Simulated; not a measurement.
```
Magnetic state of FeSi from several starts
1.0
     4.55070    0.00000    0.00000
     0.00000    4.55070    0.00000
     0.00000    0.00000    4.55070
Fe Si
4 4
Direct
  0.13652 0.13652 0.13652
  0.36348 0.86348 0.63652
  0.63652 0.36348 0.86348
  0.86348 0.63652 0.36348
  0.84240 0.84240 0.84240
  0.65760 0.15760 0.34240
  0.34240 0.65760 0.15760
  0.15760 0.34240 0.65760
# method: LDA; plane-wave spin-polarised DFT, collinear, default PAW files, self-consistent single point (and 1 further level or step)
# program: unnamed code
# settings of one run: cutoff 420 eV, 8×8×8 k-mesh, Fermi-Dirac occupations, smearing width 0.05 eV, search for lower states off, start orbitals atoms, PAW set soft 2
# cost: 2 runs, 3.3 min in all on 4 threads of Arm Neoverse V1, shared host (the runs of this entry)
# notes: The database entry behind the starting cell differs from later determinations by our own check (an axis about 1.4 % long against later determinations). The program’s warnings: seeded moment not kept. Functional: LDA. The cell is a database entry; whether it is the phase that this substance takes at low temperature was not checked, so the results belong to this structure alone. The program’s own search for lower states was off in the run that this rests on.
# lowest state found: non-magnetic
# starts that kept a moment: 0 of 2
```

[Logs and program files are shortened in this print: banners, set-up blocks, solver, clock and traceback lines can be left out without a mark of their own.]

[Logs are printed without paths, hosts, clocks, repeated set-up lines and the standing remarks that a program may print on its own settings, such as how far it seeks lower states.]

[Hosts, paths, dates, database ids (printed as entryN), source tags and the programs' standing remarks are cut or masked in the printed files.]

[Where a cell is said to come from a database of computed structures, the database is the Materials Project.]
